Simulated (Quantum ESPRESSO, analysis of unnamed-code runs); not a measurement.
# BP (F-43m):H_P (+1), modes by finite differences (Quantum ESPRESSO), part 2 of 2

Aim: the highest vibrational modes at H_P in BP (F-43m), charge +1, from forces under small displacements. Model: a cell of 54 host atoms with 1 P taken out and 1 H put in.

Quantum ESPRESSO 7.5; Quantum ESPRESSO plane-wave DFT, PBE, GBRV 1.5 PBE potentials; relaxation and finite-displacement force constants of a defect supercell.

So far: Starting point; Relaxation.

## (2) Relaxation (continued)

Level of this step: Quantum ESPRESSO plane-wave DFT, PBE, GBRV 1.5 PBE potentials; relaxation of all atoms of a defect supercell at fixed charge in a uniform background (Quantum ESPRESSO).

Step by step (22 of 37):

```tsv
step	energy less that of the first step (eV)
0	0.0000
2	-0.8813
3	-0.9798
5	-1.1504
7	-1.2241
9	-1.3395
10	-1.4441
12	-1.5812
14	-1.8414
15	-1.9112
17	-2.1154
19	-2.5113
21	-2.7041
22	-2.7229
24	-2.7508
26	-2.7593
27	-2.7617
29	-2.7644
31	-2.7659
33	-2.7663
34	-2.7664
36	-2.7666
```

The atoms that moved most (Å):

```tsv
atom	dx	dy	dz	length
H10	0.481	-0.488	-0.489	0.842
B29	-0.190	0.204	-0.176	0.330
B33	-0.174	-0.180	0.211	0.328
B35	0.166	0.153	0.197	0.299
B17	0.055	-0.084	-0.066	0.120
B9	-0.013	0.009	0.041	0.044
P46	-0.044	0.003	0.004	0.044
P26	-0.021	0.033	0.009	0.040
```

First to last step the energy falls by 2.767 eV; the largest move, 0.84 Å, is that of H10.

## (3) Displaced atoms

Forces at +u and −u give one row of force constants by a central difference; the threshold is tighter, since small differences of forces are read.

5 atoms, the light atom and those nearest to it (H10, B17, P46, P48 and P52) are moved by ±0.015 Å along x, y and z, one at a time: 30 runs. The first:

The input, pw.in:

```
&CONTROL
  calculation = 'scf'
  prefix = 'pwscf'
  outdir = './tmp'
  pseudo_dir = './pseudo'
  tprnfor = .true.
  disk_io = 'low'
/
&SYSTEM
  ibrav = 0
  nat = 54
  ntyp = 3
  ecutwfc = 45
  ecutrho = 360
  nbnd = 114
  occupations = 'smearing'
  smearing = 'fd'
  degauss = 0.00073499
  nspin = 2
  starting_magnetization(1) = 0.1667
  starting_magnetization(2) = 0.1
  starting_magnetization(3) = 0.5
  tot_magnetization = 1
  tot_charge = 1
  nosym = .true.
/
&ELECTRONS
  conv_thr = 1d-09
  electron_maxstep = 100
  mixing_beta = 0.3
  startingpot = 'file'
  startingwfc = 'file'
/
ATOMIC_SPECIES
B     10.8100 b_pbe_v1.4.uspp.F.UPF
P     30.9738 p_pbe_v1.5.uspp.F.UPF
H      1.0080 h_pbe_v1.4.uspp.F.UPF
CELL_PARAMETERS angstrom
   0.0000000000    6.8200207307    6.8200207307
   6.8200207307    0.0000000000    6.8200207307
   6.8200207307    6.8200207307    0.0000000000
ATOMIC_POSITIONS crystal
B      0.0009473299   -0.0007921284   -0.0004062228
P      0.2512644994    0.2491258739    0.2494350377
[... 7 atom lines left out ...]
H      0.1426493049    0.6192320831    0.6189619431
[... 5 atom lines left out ...]
P      0.2504339921    0.9161229935    0.5812496390
B     -0.0112968027    0.6698983917    0.6700879660
[... 11 atom lines left out ...]
B      0.3483005057    0.2924863448    0.6792211679
[... 3 atom lines left out ...]
B      0.3483568830    0.6789281651    0.2927116073
[... 1 atom line left out ...]
B      0.3482315665    0.6787904250    0.6791755390
[... 18 atom lines left out ...]
P      0.9184612557    0.9157571773    0.9161606970
K_POINTS gamma
```

Launch:

```
OMP_NUM_THREADS=1 mpirun -n 4 pw.x -in pw.in > pw.out
```

The log of the run:

```text
[shortened: banners, details of potentials and solvers, and blank lines are left out]
[banner, memory and clock lines left out]
     gamma-point specific algorithms are used
     bravais-lattice index     =            0
     lattice parameter (alat)  =      18.2263  a.u.
     unit-cell volume          =    4281.3791 (a.u.)^3
     number of atoms/cell      =           54
     number of atomic types    =            3
     number of electrons       =       211.00 (up: 106.00, down: 105.00)
     number of Kohn-Sham states=          114
     kinetic-energy cutoff     =      45.0000  Ry
     charge density cutoff     =     360.0000  Ry
     scf convergence threshold =      1.0E-09
     mixing beta               =       0.3000
     number of iterations used =            8  plain     mixing
     Exchange-correlation=  SLA  PW   PBX  PBC
                           (   1   4   3   4   0   0   0)
     crystal axes: (cart. coord. in units of alat)
[...]
total energy              =    -578.25164089 Ry
     estimated scf accuracy    <       0.00062237 Ry
     total magnetization       =     1.00 Bohr mag/cell
[...]
iteration # 10     ecut=    45.00 Ry     beta= 0.30
[...]
k = 0.0000 0.0000 0.0000 ( 11038 PWs)   bands (ev):
    -6.4926  -4.7094  -4.7092  -4.6940  -4.6422  -4.6218  -4.6213  -4.5933
[...]
k = 0.0000 0.0000 0.0000 ( 11038 PWs)   bands (ev):
    -6.4752  -4.6816  -4.6814  -4.6785  -4.6312  -4.6095  -4.6090  -4.5774
[...]
the spin up/dw Fermi energies are     9.8812    9.0576 ev
!    total energy              =    -578.25169099 Ry
     estimated scf accuracy    <          7.4E-10 Ry
[...]
total magnetization       =     1.00 Bohr mag/cell
     absolute magnetization    =     1.20 Bohr mag/cell
     convergence has been achieved in  10 iterations
     Forces acting on atoms (cartesian axes, Ry/au):
     atom    1 type  1   force =    -0.00011224   -0.00011260    0.00003251
[...]
Total force =     0.008944     Total SCF correction =     0.000064
```

Force on H10 when it is itself moved (eV/Å):

```tsv
move	Fx	Fy	Fz
−x	0.1217	-0.0721	-0.0781
+x	-0.1103	0.0928	0.0874
−y	-0.0782	0.1231	0.0865
+y	0.0867	-0.1055	-0.0774
−z	-0.0785	0.0922	0.1180
+z	0.0870	-0.0716	-0.1119
```

## (4) The modes

The force constants among the moved atoms are symmetrised, corrected on the diagonal by the sum over all atoms, weighted by the masses and diagonalised.

Frequencies (cm⁻¹): 311, 311, 347, 412, 412, 422, 457, 457, 458, 557, 706, 708, 838, 838, 2334.

The highest, neighbours within 1.3 cm⁻¹ together:

```tsv
mode (cm⁻¹)	modes	mostly on	share
2334	1	H10	0.92
838	2	H10	0.54
707	2	H10	0.41
557	1	B17	0.57
458	3	3 P atoms	0.99
422	1	3 P atoms	1.00
412	2	3 P atoms	0.98
```

With one mass changed (modes that lie mostly on that atom and can be followed):

```tsv
atom	new mass (u)	mode (cm⁻¹)	with the new mass (cm⁻¹)	old over new
H10	2.014	2334	1718	1.358
```

## (5) Summary of results

| Item | Value |
| --- | --- |
| atoms displaced | 5 |
| highest modes | 2334, 838 (2 modes), 707 (2 modes), 557 cm⁻¹ |
| highest mode lies on | H10, share 0.92 |

**Reading.** The highest mode lies at 2334 cm⁻¹, with a share of 0.92 on H10. In the relaxed cell the nearest neighbours of H10 are B17 at 1.22 Å, P46 at 2.57 Å and P52 at 2.58 Å. A mass of 2.01 u on H10 moves the 2334 cm⁻¹ mode to 1718 cm⁻¹, a ratio of 1.358 against 1.414 for the atom alone on a fixed wall. The host's spectrum isn't part of this session; modes inside it are discrete here only because the other atoms are held. Limits: harmonic modes at zero temperature, one cell at the zone centre, and PBE's own bond lengths, which move frequencies by a few per cent; hydrogen in a bridge or a short hydrogen bond is strongly anharmonic, and modes on the outer displaced atoms depend on the cut.

[Logs are printed without paths, hosts, clocks, repeated set-up lines and the standing remarks that a program may print on its own settings, such as how far it seeks lower states.]

[Hosts, paths, dates, database ids (printed as entryN), source tags and the programs' standing remarks are cut or masked in the printed files.]
